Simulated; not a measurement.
# Bilayer T-SnS2 in a field along the normal: induced dipole (PBEsol)

A gate puts a field across bilayer T-SnS2. How large is the induced dipole, and what happens to the gap?

All values are computed: unnamed code, PBEsol, plane waves, no spin–orbit coupling; sawtooth field with a dipole correction, atoms held at their zero-field places, cell area 11.47 Å². The field is the one in the vacuum. Energy changes count from the zero-field run.

```
field (V/Å)  dipole (e·Å)  energy change (meV)  gap on the path (eV)
       0.05         0.031                 -0.8                  1.41
        0.1         0.062                 -3.1                  1.41
        0.2             ?                    ?                     ?
        0.3         0.185                -27.7                  1.37
        0.4         0.246                -49.3                  1.34
```

**Fit.** A least-squares line through the shown values, as rounded, is dipole = 0.001 + 0.614 × field (V/Å); it misses them by 0.001 e·Å at most. The fit misses the rows by 0.000 e·Å on average, and their plain mean by 0.084 e·Å, so the fit does better. The slope is the electronic polarisability of the cell, α = 0.614 e·Å²/V. It also sets the energy, −αF²/2 for a sheet without a dipole of its own: -49.1 meV at 0.4 V/Å. From the weakest to the strongest field the gap on the path changes by -0.07 eV, since the field shifts the levels of one sheet against the other.

**The withheld row.** The prediction is 0.001 + 0.614 × (0.2) = 0.124 e·Å. The run gave dipole 0.123 e·Å, energy change -12.3 meV, gap on the path 1.39 eV. The miss in dipole is -0.001 e·Å, within the scatter of the fitted rows. The mean of the shown rows would have missed by -0.008 e·Å.

Ions don't move, so the lattice part of the screening is missing; semilocal functionals overestimate polarisabilities somewhat.

Wall times in the study that this comes from, which may hold more runs than are used here (SnS2, 6 atoms, cutoff 420 eV), all on 4 threads of Arm Neoverse V2, shared host:

| run | level | k-mesh | runs | wall time |
| --- | --- | --- | --- | --- |
| relaxation of atoms | PBEsol+D3(BJ) | 6×6×1 | 1 | 3.8 s |
| SCF, states at listed k-points and DOS | PBEsol | 12×12×1 | 1 | 6.9 s |
| SCF and bands | PBEsol | 12×12×1 | 5 | 14 s each |

[Logs are printed without paths, hosts, clocks, repeated set-up lines and the standing remarks that a program may print on its own settings, such as how far it seeks lower states.]
